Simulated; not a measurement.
# Ge_Al (0) in a 80-atom cell of Al2O3 (R-3c), part 2 of 2

Aim: the structure, spin and electronic states of Ge_Al in Al2O3 (R-3c) with charge 0. The model is a cell of 80 host atoms with 1 Al taken out and 1 Ge put in.

Plane-wave PAW DFT, PBEsol; relaxation and single points of a defect supercell.

So far: The starting structure; Relaxing the atoms, PBEsol.

**3. Levels and charges at this geometry**

Level of this step: plane-wave PAW DFT, PBEsol; single point of a neutral defect supercell on the structure relaxed with PBEsol; PAW set soft_1.

Defect states can disperse in a cell of this size, so the energy is taken again at a 2×2×2 shifted mesh, on the relaxed structure. This run also reports how far each state near the gap is spread, and the spin density at the nuclei.

The sampling is now a 2×2×2 shifted mesh.

The input, q0_M1.point/input.yaml:

```yaml
crystal:
  checkpoint: "../q0_M1.relax.run"
  host: checkpoint
basis:
  ecutwfc: 420
  xc_grid: 2
hamiltonian:
  xc: pbesol
  pseudopotentials: { kind: paw, paw: { folder: soft_1 }, xc_functional: pbe }
kpoints:
  mp_grid: { grid: [2, 2, 2], shift: [0.5, 0.5, 0.5] }
magnetization:
  spin_polarized: true
  initial_magnetization: 1
  spin_locking: { lock_magnetization: hard }
scf:
  occupations: { method: fermi_dirac, width: 0.01 }
  max_iter: 100
output:
  forces: true
  eigenvalues: true
  charged_corrections:
    epsilon: [3.29, 3.29, 3.26]
    static_epsilon: [9.66, 9.66, 11.75]
    defect_position: [0.426023, 0.426023, 0.426023]
  eigenstates: { localisation: true }
  populations: true
  efg: {}
checkpoint:
  read: "../q0_M1.relax.run"
  write: "../q0_M1.point.run"
  compress: false
  write_wavefunctions: false
  write_every: 100000
```

Run with:

```sh
$ dft run input.yaml --threads 4 --pin off --max-ram 7536MiB --backend cpu --events-out ev --progress --plain --runs-dir out
```

Numbers of over 12 decimals in the logs are rounded to 6 here.

Output:

```text
[...]
crystal.checkpoint: the structure is that of <dir>, a `relax` run, at its step 6: its result, under pbesol at a charge of 0 e; 80 atoms read, 0 with a starting moment; crystal.structure_sha256 for this input is
[...]
Crystal: 80 atoms, lattice volume = 684.717 Å³
Basis set: ecut = 420 eV, 13355 PW (Γ), exchange–correlation on 144×144×144 points (8 copies of the dense FFT grid, shifted against one another)
Bands: 278, of which v1, the nominal top of the filled ones, is band 198 counted from 1 (197 counted from 0)
Symmetry: 1 space group operations
[...]
k-points: 4 of 8 (time reversal used)
[...]
Stability of the state it starts from, as read at its close in the collinear treatment: not read negative (Ritz values of 1 − χ₀K, real part plus size of imaginary part, from 1.1 to 1.4, by its mixing steps under no symmetry); [...]
Starting moments: Σ|m| = 1 μB on 80 of 80 sites; this step starts from the density that it was given
[...]
iter 1 solved again at ethr=4.00e-7 eV; its pass at ethr=3.10e-3 eV (dr2=1.58e-3 eV) is discarded
[...]
SCF iter   7: F=-47553.929903 eV  HF=-47553.929903 eV  |F-HF|=2.63e-9  |Δ(HF+E_count)|=   7.56e-9  Δρ=5.31e-7 (↑5.22e-7 ↓5.31e-7)  dr2=5.20e-9  dr2_m=1.68e-10  M=1.000 μB ∫|m|=1.149 μB  ethr=6.52e-12  ⟨swp⟩=3.0  Hψ=5203  notcnv=0
SCF 1 converged in 7 iterations: F = -47553.929903 eV  dr2 = 5.20e-9
[...]
SCF converged after 7 iterations
[...]
Magnetization: 1.0000 μB (198.0000 up, 197.0000 down)
Absolute magnetization: 1.0670 μB (∫|ρ↑−ρ↓|, with the PAW one-centre terms)
[...]
Per-site moments (μB) at R_I (Å): [(-0.000379077, 0.770174), (0.208552, 0.809483), (0.000159638, 0.767308), [... 77 left out ...]
Free energy (F): -47553.929903 eV
[...]
Internal energy: -47553.929903 eV  (E = F + TS)
E sigma→0 (E₀):  -47553.929903 eV
Fermi energy:    11.842904 (↑ 12.926271, ↓ 9.814498) eV
[...]
--- Forces (eV/Å), atoms counted from 1 ---
  atom   1  Al    -0.00022430     0.00004787     0.02807056
  atom   2  Ge     0.00036798     0.00101893    -0.00139963
  [... 15 atoms left out ...]
  atom  18  O      0.01051528    -0.03916611    -0.03817676
  [... 1 atom left out ...]
  atom  20  O     -0.04654826    -0.06327085     0.04722123
  [... 4 atoms left out ...]
  atom  25  O     -0.03937573     0.01070907    -0.03897037
  atom  26  O     -0.03121994     0.07291993     0.04678522
  [... 20 atoms left out ...]
  atom  47  O      0.02836278     0.02796035    -0.03800774
  [... 1 atom left out ...]
  atom  49  O      0.07761928    -0.00910314     0.04604703
  [... 3 atoms left out ...]
  atom  53  Al    -0.02897012     0.01335223     0.00057453
  [... 9 atoms left out ...]
  atom  63  Al     0.00345369    -0.03213738     0.00146535
  [... 17 atoms left out ...]
  max |Σ_I F_I| component: 1.05e-5 eV/Å
--- PAW observables at the nuclei: V_zz in 10²¹ V/m², potentials from the cell's mean, atoms counted from 1 ---
  atom   1  Al V_zz =    +0.669020   η = 0.0006   by run symmetry: allowed
            electrostatic potential = -1231.639301 V   contact ρ = 10081.670337 e/Å³   contact ρ_s (e/Å³): all electrons -0.017421, valence -0.017461
  atom   2  Ge V_zz =    +3.072597   η = 0.0013   by run symmetry: allowed
[...]
atom  18  O  V_zz =    -3.674728   η = 0.5090   by run symmetry: allowed
[...]
atom  20  O  V_zz =    -4.021814   η = 0.6864   by run symmetry: allowed
[...]
atom  25  O  V_zz =    -3.675928   η = 0.5086   by run symmetry: allowed
[...]
atom  26  O  V_zz =    -4.022037   η = 0.6862   by run symmetry: allowed
[...]
atom  47  O  V_zz =    -3.675020   η = 0.5088   by run symmetry: allowed
[...]
atom  49  O  V_zz =    -4.020700   η = 0.6861   by run symmetry: allowed
[...]
atom  53  Al V_zz =    +0.506859   η = 0.6564   by run symmetry: allowed
[...]
atom  63  Al V_zz =    +0.507610   η = 0.6535   by run symmetry: allowed
[...]
--- Band table (eV; the first three rows and the last of 8) ---
[...]
[... further k-points left out ...]
--- Löwdin populations: 80 sites ---
  site symbol       q [e]    m [muB]
     0     Al      1.7553    -0.0023
     1     Ge     12.8978     0.4097
  [... 15 atoms left out ...]
    17      O      6.7416     0.0575
  [... 1 atom left out ...]
    19      O      6.7159     0.1139
  [... 4 atoms left out ...]
    24      O      6.7416     0.0575
    25      O      6.7159     0.1139
  [... 20 atoms left out ...]
    46      O      6.7417     0.0575
  [... 1 atom left out ...]
    48      O      6.7160     0.1139
  [... 3 atoms left out ...]
    52     Al      1.7495    -0.0022
  [... 9 atoms left out ...]
    62     Al      1.7495    -0.0022
  [... 17 atoms left out ...]
  spilling = 0.007697 (of n_electrons = 395.000000)
```

Elapsed: 2.8 min, on 4 threads of Arm Neoverse V1, shared host; peak memory 4 GiB; 11 min of CPU time.

Under PBEsol at a 2×2×2 shifted mesh the largest force component on this structure is 0.08 eV/Å.

States next to the filling edge at the first k-point, on the run's own zero (eigenstates.tsv). The participation number counts the atoms that a state is spread over, of 80; bands count from 0.

| spin | band | energy (eV) | occupation | participation | largest share on | share |
| --- | --- | --- | --- | --- | --- | --- |
| down | 191 | 7.383 | 1.00 | 42.7 | O39 | 0.04 |
| down | 192 | 7.385 | 1.00 | 34.5 | O58 | 0.07 |
| down | 193 | 7.415 | 1.00 | 48.3 | O27 | 0.03 |
| down | 194 | 7.497 | 1.00 | 27.7 | O59 | 0.08 |
| down | 195 | 7.602 | 1.00 | 47.6 | O47 | 0.04 |
| down | 196 | 7.607 | 1.00 | 49.9 | O76 | 0.03 |
| down | 197 | 12.016 | 0.00 | 6.3 | Ge2 | 0.33 |
| down | 198 | 14.212 | 0.00 | 77.5 | Ge2 | 0.03 |
| down | 199 | 15.364 | 0.00 | 33.0 | Ge2 | 0.13 |
| down | 200 | 15.945 | 0.00 | 24.4 | Ge2 | 0.17 |
| down | 201 | 16.245 | 0.00 | 15.2 | Ge2 | 0.20 |
| up | 192 | 7.376 | 1.00 | 36.7 | O58 | 0.06 |
| up | 193 | 7.396 | 1.00 | 49.1 | O15 | 0.03 |
| up | 194 | 7.450 | 1.00 | 29.3 | O59 | 0.08 |
| up | 195 | 7.582 | 1.00 | 50.0 | O17 | 0.03 |
| up | 196 | 7.588 | 1.00 | 49.6 | O6 | 0.03 |
| up | 197 | 11.564 | 1.00 | 6.2 | Ge2 | 0.33 |
| up | 198 | 14.183 | 0.00 | 77.8 | Ge2 | 0.02 |
| up | 199 | 15.184 | 0.00 | 14.6 | Ge2 | 0.23 |
| up | 200 | 15.802 | 0.00 | 42.4 | Ge2 | 0.11 |
| up | 201 | 16.030 | 0.00 | 11.7 | Ge2 | 0.24 |
| up | 202 | 16.045 | 0.00 | 12.0 | Ge2 | 0.24 |

Under PBEsol at the first k-point of a 2×2×2 shifted mesh, the highest filled state is spin up, spread over 6 of 80 atoms, and the lowest empty one, 0.45 eV above it, is spin down, spread over 6 of 80 atoms.

Valence electrons by atom (Löwdin), nearest atoms first, with the excess over far atoms of the same element, which can also hold differences between inequivalent host sites (the log counts sites from 0):

| atom | distance from the centre (Å) | electrons | excess |
| --- | --- | --- | --- |
| Ge2 | 0.11 | 12.898 | - |
| O49 | 2.00 | 6.716 | -0.058 |
| O20 | 2.01 | 6.716 | -0.058 |
| O26 | 2.01 | 6.716 | -0.058 |
| O18 | 2.05 | 6.742 | -0.032 |
| O47 | 2.05 | 6.742 | -0.032 |
| O25 | 2.05 | 6.742 | -0.032 |
| Al1 | 2.64 | 1.755 | 0.010 |

The largest moments in the atoms' spheres: Ge2 0.21, O49 0.11, O26 0.11, O20 0.11, O18 0.05, O47 0.05 μB.

Isotropic hyperfine couplings from the contact spin densities (Fermi contact term with core polarisation, no dipolar part), the largest:

| atom | isotope | distance from the centre (Å) | contact spin density (e/Å³) | A (MHz) |
| --- | --- | --- | --- | --- |
| Ge2 | 73Ge | 0.11 | 64.1 | -1485.7 |
| O49 | 17O | 2.00 | 1.35 | -121.5 |
| O26 | 17O | 2.01 | 1.35 | -121.4 |
| O20 | 17O | 2.01 | 1.35 | -121.4 |
| O18 | 17O | 2.05 | 0.555 | -49.9 |
| O25 | 17O | 2.05 | 0.555 | -49.9 |
| O47 | 17O | 2.05 | 0.555 | -49.9 |
| O76 | 17O | 4.20 | 0.0736 | -6.6 |
| O80 | 17O | 4.20 | 0.0736 | -6.6 |
| O79 | 17O | 4.20 | 0.0736 | -6.6 |

**4. Outcome**

```
charge                                                                 : 0
total moment                                                           : 1.00 μB, locked in the input
energy gained in the first finished relaxation of this state as set up : 2.62 eV, from the randomly displaced start
largest displacement from the ideal sites                              : 0.15 Å
neighbours of Ge2                                                      : O 1.96, O 1.96, O 1.96, O 2.13, O 2.13, O 2.13 Å
move of Ge2 off its site                                               : 0.11 Å
highest filled state at the first k-point                              : spin up, spread over 6 of 80 atoms
lowest empty state at the first k-point                                : 0.45 eV above it, spin down, spread over 6 of 80 atoms
largest moment in an atom's sphere                                     : 0.21 μB on Ge2
largest contact hyperfine coupling                                     : -1486 MHz (73Ge, Ge2)
```

In words: At charge 0 the cell relaxes by 2.62 eV from its start (a figure that depends in part on that start) in its first finished relaxation; after the last one (PBEsol) atoms stand up to 0.15 Å from the ideal sites; at the first k-point the highest filled state is spread over 6 of 80 atoms and the lowest empty one lies 0.45 eV above it. place-levels (PBEsol) holds charge 0 at 1 μB, and puts (+1/0) at 4.46 eV (no change of the lowest state) and (0/−1) at 4.09 eV (no change of the lowest state) above the valence top, with a gap of 6.04 eV. The energy fell by 2.623 eV from the randomly displaced start; against the sites as typed, O49 ends farthest off, by 0.15 Å, once the mean shift is taken out. Keep in mind: PBEsol makes the gap too small and tends to spread out bound carriers.

[Logs are printed without paths, hosts, clocks, repeated set-up lines and the standing remarks that a program may print on its own settings, such as how far it seeks lower states.]

[Hosts, paths, dates, database ids (printed as entryN), source tags and the programs' standing remarks are cut or masked in the printed files.]

[A defect's name tells the site on which it was built; relaxed atoms can leave that site.]

[For some hosts the program warned that the k-mesh of the response run may be too coarse for force constants and the static dielectric constant; such warnings are not shown here.]
